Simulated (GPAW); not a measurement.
# Cost against accuracy in the optics of FeNi3 (Awaruite)

Settings are changed, step by step, from a base run on FeNi3 (Awaruite).

Main program and level: GPAW 26.7.0; DFT, PBE, plane-wave PAW (GPAW data sets), scalar-relativistic, RPA, optical limit.

## 1. The structure

Symmetry: Pm-3m, No. 221, cubic system. The conventional cell has a = 3.545 Å, b = 3.545 Å, c = 3.545 Å, α = 90.00°, β = 90.00°, γ = 90.00°. Ni has 8 Ni at 2.51 Å and 4 Fe at 2.51 Å nearest. Nearest to Fe lie 12 Ni at 2.51 Å. Farther neighbours are not listed.

## 2. Ground state

The self-consistent density comes first; it also tells whether there is a gap, which decides the occupations and the need for a Drude term.

This step: DFT, PBE, plane-wave PAW (GPAW data sets), scalar-relativistic, ground state (GPAW 26.7.0).

Contents of gs.py:

```python
from ase import Atoms
from ase.dft.bandgap import bandgap
from gpaw import GPAW, PW, FermiDirac

atoms = Atoms(['Ni', 'Ni', 'Ni', 'Fe'],
              cell=[[3.545000000000, 0.000000000000, 0.000000000000],
                    [0.000000000000, 3.545000000000, 0.000000000000],
                    [0.000000000000, 0.000000000000, 3.545000000000]],
              scaled_positions=[[0.500000000000, 0.500000000000, 0.000000000000],
                                [0.500000000000, 0.000000000000, 0.500000000000],
                                [0.000000000000, 0.500000000000, 0.500000000000],
                                [0.000000000000, 0.000000000000, 0.000000000000]],
              pbc=[True, True, True])
atoms.set_initial_magnetic_moments([1.0, 1.0, 1.0, 3.0])
atoms.calc = GPAW(mode=PW(450), xc='PBE', kpts={'size': (6, 6, 6), 'gamma': True},
                  occupations=FermiDirac(0.05), maxiter=150, txt='gs.txt')
print('energy (eV)', atoms.get_potential_energy())
print('Fermi level (eV)', atoms.calc.get_fermi_level())
print('valence electrons', atoms.calc.get_number_of_electrons())
print('gap (eV)', bandgap(atoms.calc, output=None)[0])
print('direct gap (eV)', bandgap(atoms.calc, direct=True, output=None)[0])
print('moments', atoms.get_magnetic_moments().round(3).tolist())
atoms.calc.write('gs.gpw')
```

Launch:

```
$ OMP_NUM_THREADS=1 python gs.py
```

Numbers of over 12 decimals in the logs are rounded to 6 here.

Log:

```text
__  _  _
 | _ |_)|_||  |
 |__||  | ||/\| - 26.7.0

Versions:
  Python: 3.12.14
  ASE:    3.29.0
  Numpy:  2.5.5
  Scipy:  1.18.1
  Libxc:  7.0.0

Input parameters:
  mode=PW(ecut=450.000000),
  kpts=MonkhorstPack(size=(6, 6, 6), gamma=True),
  maxiter=150,
  occupations=Occupations(name='fermi-dirac', width=0.05, fixmagmom=False),
  xc=XC(name='PBE')

Diagonalizing LCAO Hamiltonian
Converting LCAO to pw mode
[...]
|         32 |        11.151 |     0.000 |        11.167 |     0.000 |
|        ... |               |           |               |           |
|         41 |        23.554 |     0.000 |        23.926 |     0.000 |

No gap
No difference between direct/indirect transitions

--- standard output ---
energy (eV) -31.195836
Fermi level (eV) 9.080510
valence electrons 56.0
gap (eV) 0.0
direct gap (eV) 0.0
moments [0.714, 0.714, 0.714, 2.893]
[key lines of the parts left out:]
Converged in 12 steps
Free energy:     -31.206881
dipole moment: (-15.962753, -15.962753, -15.962753)  # |e|*Ang
```

Elapsed: 37 s, on 1 thread of Arm Neoverse V2, shared host; peak memory 0.17 GiB.

Read-outs, printed or worked out from the files:

| Item | Value |
| --- | --- |
| energy | -31.20 eV |
| Fermi energy | 9.081 eV |
| electrons | 56 |
| site moments | 0.714, 0.714, 0.714, 2.893 μB |

There are states at the Fermi level within the smearing, so the occupations stay smeared and the carriers get a Drude term.

## 3. Bands for the response

At the fixed density, many empty bands are solved on the mesh of the response, since the spectrum sums over them.

This step: DFT, PBE, plane-wave PAW (GPAW data sets), scalar-relativistic, bands at fixed density (GPAW 26.7.0).

Contents of nscf.py:

```python
from ase.dft.bandgap import bandgap
from gpaw import GPAW, FermiDirac

calc = GPAW('gs.gpw').fixed_density(kpts={'size': (10, 10, 10), 'gamma': True}, nbands=58, convergence={'bands': 52},
                                    occupations=FermiDirac(0.05), txt='nscf.txt')
print('gap (eV)', bandgap(calc, output=None)[0])
print('direct gap (eV)', bandgap(calc, direct=True, output=None)[0])
print('top band over the Fermi level (eV)', min(calc.get_eigenvalues(kpt=k)[51] for k in range(len(calc.get_ibz_k_points()))) - calc.get_fermi_level())
calc.write('full.gpw', mode='all')
```

Launch:

```
$ OMP_NUM_THREADS=1 python nscf.py
```

Log:

```text
Diagonalizing LCAO Hamiltonian
Converting LCAO to pw mode
convergence criteria:
- Maximum integral of absolute [eigenst]ate change: 4e-08 eV^2 / valence electron
maximum number of iterations: 150

SCF iterations
|iter     |      energy | eigst |  dens |  magmom |
|iter:   1||             | +2.38 |       |  +4.9171|
|iter:   2||             | +1.27 |       |  +4.9171|
|iter:   3||             | +0.78 |       |  +4.9171|
[...]
[... 27 further cycles ...]
[...]
|iter:  45||             | -6.96 |       |  +4.9171|
|iter:  46||             | -7.29 |       |  +4.9171|
|iter:  47||             | -7.58c|       |  +4.9171|
SCF steps: 47
  __  _  _
 | _ |_)|_||  |
 |__||  | ||/\| - 26.7.0

Versions:
  Python: 3.12.14
  ASE:    3.29.0
  Numpy:  2.5.5
  Scipy:  1.18.1
  Libxc:  7.0.0

Input parameters:
  mode=PW(ecut=450.000000),
  convergence={'bands': 52},
  gpts=array([18, 18, 18]),
  kpts=MonkhorstPack(size=(10, 10, 10), gamma=True),
  maxiter=150,
  nbands=58,
  occupations=Occupations(name='fermi-dirac', width=0.05, fixmagmom=False),
  parallel={},
  xc=XC(name='PBE')

--- standard output ---
gap (eV) 0.0
direct gap (eV) 0.0
top band over the Fermi level (eV) 24.939391
```

The job ended after 4.8 min (1 thread; peak memory 0.27 GiB).

## 4. Dielectric function, RPA

Transitions between filled and empty bands, summed over the zone, give the optical response, so mesh, band count and broadening shape it.

The induced potential is part of this response.

This step: DFT, PBE, plane-wave PAW (GPAW data sets), scalar-relativistic, RPA, optical limit (GPAW 26.7.0).

Contents of df.py:

```python
from gpaw.response.df import DielectricFunction

df = DielectricFunction('full.gpw', frequencies={'type': 'nonlinear', 'domega0': 0.03, 'omega2': 8},
                        ecut=30,
                        eta=0.15,
                        nbands=52,
                        rate=0.2,
                        txt='df.txt')
for direction in ['x']:
    df.get_dielectric_function(xc='RPA', direction=direction, filename=f'df_{direction}.csv')
```

Launch:

```
$ OMP_NUM_THREADS=1 python df.py
```

Log:

```text
Using integrator: PointIntegrator
NonLinearFrequencyDescriptor(from 0.000 to 92.916 eV, 534 points)
Nonperiodic BCs:  [False False False]
Using integrator: PointIntegrator
NonLinearFrequencyDescriptor(from 0.000 to 92.916 eV, 534 points)
Nonperiodic BCs:  [False False False]
Using integrator: PointIntegrator

Calculating chi0 body with:
    Ground state adapter containing:
    Number of spins: 2
    Number of kpoints: 1000
    Number of irreducible kpoints: 56
    Number of completely occupied states: 19
    Number of partially occupied states: 33

[...]
Integral kind: spectral function wings

Calculating drude chi0 with:
    Number of frequency points:534
    Plasma frequency decay rate: 0.2 eV

    Ground state adapter containing:
    Number of spins: 2
    Number of kpoints: 1000
    Number of irreducible kpoints: 56
    Number of completely occupied states: 19
    Number of partially occupied states: 33

Symmetries of q_c:
    Direct symmetries (Uq -> q): 48
    Indirect symmetries (TUq -> q): 0
In total 48 allowed symmetries.

56 groups of equivalent kpoints. 94.400000% reduction.

Integral kind: intraband
Plasma frequency:
[[4.54-0.j 0.  +0.j 0.  +0.j]
 [0.  +0.j 4.54-0.j 0.  +0.j]
 [0.  +0.j 0.  +0.j 4.54-0.j]]
```

It took 32 s on 1 thread; peak memory 0.26 GiB.

Sum at mesh points, not converged in k. Table of Im ε, E ∥ x by photon energy; read off at these points:

```
photon energy (eV)  Im ε, E ∥ x
                 1         43.9
                 2         21.2
                 3         12.0
                 4         6.03
                 5         5.01
                 6         5.30
                 7         3.26
                 8         2.91
                 9         2.24
                10         2.15
                11         1.67
                12         1.48
                13         1.49
                14         1.36
                15         1.44
                16         1.26
                17         1.09
                18        0.947
                19        0.811
                20        0.681
                21        0.626
                22        0.591
                23        0.653
                24        0.706
```

## 5. Broadening, 0.3 eV

Only the lines' width or shape changes, not the transitions.

df.py, as its differences from that of step 4:

```diff
@@ -4,3 +4,3 @@
                         ecut=30,
-                        eta=0.15,
+                        eta=0.3,
                         nbands=52,
```

Launch:

```
$ OMP_NUM_THREADS=1 python df.py
```

Log:

```text
Using integrator: PointIntegrator
NonLinearFrequencyDescriptor(from 0.000 to 92.916 eV, 534 points)
Nonperiodic BCs:  [False False False]
Using integrator: PointIntegrator
NonLinearFrequencyDescriptor(from 0.000 to 92.916 eV, 534 points)
Nonperiodic BCs:  [False False False]
Using integrator: PointIntegrator

Calculating chi0 body with:
    Ground state adapter containing:
    Number of spins: 2
    Number of kpoints: 1000
    Number of irreducible kpoints: 56
    Number of completely occupied states: 19
    Number of partially occupied states: 33

[...]
Integral kind: spectral function wings

Calculating drude chi0 with:
    Number of frequency points:534
    Plasma frequency decay rate: 0.2 eV

    Ground state adapter containing:
    Number of spins: 2
    Number of kpoints: 1000
    Number of irreducible kpoints: 56
    Number of completely occupied states: 19
    Number of partially occupied states: 33

Symmetries of q_c:
    Direct symmetries (Uq -> q): 48
    Indirect symmetries (TUq -> q): 0
In total 48 allowed symmetries.

56 groups of equivalent kpoints. 94.400000% reduction.

Integral kind: intraband
Plasma frequency:
[[4.54-0.j 0.  +0.j 0.  +0.j]
 [0.  +0.j 4.54-0.j 0.  +0.j]
 [0.  +0.j 0.  +0.j 4.54-0.j]]
```

The job ended after 32 s (1 thread; peak memory 0.26 GiB).

The runs together. Table of Im ε by photon energy; read off at these points:

```
photon energy (eV)  base run  broadening, 0.3 eV
                 1      43.9                40.5
                 2      21.2                21.4
                 3      12.0                11.8
                 4      6.03                6.39
                 5      5.01                5.05
                 6      5.30                4.98
                 7      3.26                3.30
                 8      2.91                2.84
                 9      2.24                2.34
                10      2.15                2.09
                11      1.67                1.73
                12      1.48                1.53
                13      1.49                1.50
                14      1.36                1.42
                15      1.44                1.43
                16      1.26                1.25
                17      1.09                1.09
                18     0.947               0.945
                19     0.811               0.819
                20     0.681               0.705
                21     0.626               0.642
                22     0.591               0.618
                23     0.653               0.653
                24     0.706               0.695
```

## 6. Fewer bands

The geometry of step 4 again, with the band count changed.

How many empty bands does the window need?

df.py, as its differences from that of step 5:

```diff
@@ -4,4 +4,4 @@
                         ecut=30,
-                        eta=0.3,
-                        nbands=52,
+                        eta=0.15,
+                        nbands=36,
                         rate=0.2,
```

Launch:

```
$ OMP_NUM_THREADS=1 python df.py
```

Log:

```text
Using integrator: PointIntegrator
NonLinearFrequencyDescriptor(from 0.000 to 77.231 eV, 516 points)
Nonperiodic BCs:  [False False False]
Using integrator: PointIntegrator
NonLinearFrequencyDescriptor(from 0.000 to 77.231 eV, 516 points)
Nonperiodic BCs:  [False False False]
Using integrator: PointIntegrator

Calculating chi0 body with:
    Ground state adapter containing:
    Number of spins: 2
    Number of kpoints: 1000
    Number of irreducible kpoints: 56
    Number of completely occupied states: 19
    Number of partially occupied states: 33

[...]
Integral kind: spectral function wings

Calculating drude chi0 with:
    Number of frequency points:516
    Plasma frequency decay rate: 0.2 eV

    Ground state adapter containing:
    Number of spins: 2
    Number of kpoints: 1000
    Number of irreducible kpoints: 56
    Number of completely occupied states: 19
    Number of partially occupied states: 33

Symmetries of q_c:
    Direct symmetries (Uq -> q): 48
    Indirect symmetries (TUq -> q): 0
In total 48 allowed symmetries.

56 groups of equivalent kpoints. 94.400000% reduction.

Integral kind: intraband
Plasma frequency:
[[4.54-0.j 0.  +0.j 0.  +0.j]
 [0.  +0.j 4.54-0.j 0.  +0.j]
 [0.  +0.j 0.  +0.j 4.54-0.j]]
```

Elapsed: 22 s, on 1 thread; peak memory 0.26 GiB.

The runs together. The Im ε by photon energy; read off at these points:

```
photon energy (eV)  base run  fewer bands
                 1      43.9         43.9
                 2      21.2         21.2
                 3      12.0         12.1
                 4      6.03         6.07
                 5      5.01         5.01
                 6      5.30         5.27
                 7      3.26         3.21
                 8      2.91         2.75
                 9      2.24         2.11
                10      2.15         1.98
                11      1.67         1.49
                12      1.48         1.13
                13      1.49            -
                14      1.36            -
                15      1.44            -
                16      1.26            -
                17      1.09            -
                18     0.947            -
                19     0.811            -
                20     0.681            -
                21     0.626            -
                22     0.591            -
                23     0.653            -
                24     0.706            -
```

## 7. What came out

In words: The carriers' damping of 0.2 eV is typed, not computed; it shapes the response at the lowest energies. The magnetic state comes from one start and need not be the lowest. The curves end at 25 eV, about where the summed bands run out. In this version of GPAW the matrix elements of the optical limit are incomplete, which can lower ε − 1 by up to a tenth where first-row anions or d states rule, and shift it by more in d metals. GPAW's carrier term has the form −ωp²/(ω + i·rate)², which damps like twice the rate and fails at low energy, so the curves leave the lowest energies out. In the base run the sum runs over mesh points 0.18 Å⁻¹ apart with no interpolation, so peaks are partly noise of the mesh, and the Drude plasma energy, a sum over the Fermi surface, isn't converged.

[Machine, clock and banner lines and Python warnings are left out of the logs.]

[Logs are printed without paths, hosts, clocks, repeated set-up lines and the standing remarks that a program may print on its own settings, such as how far it seeks lower states.]

[Hosts, paths, dates, database ids (printed as entryN), source tags and the programs' standing remarks are cut or masked in the printed files.]
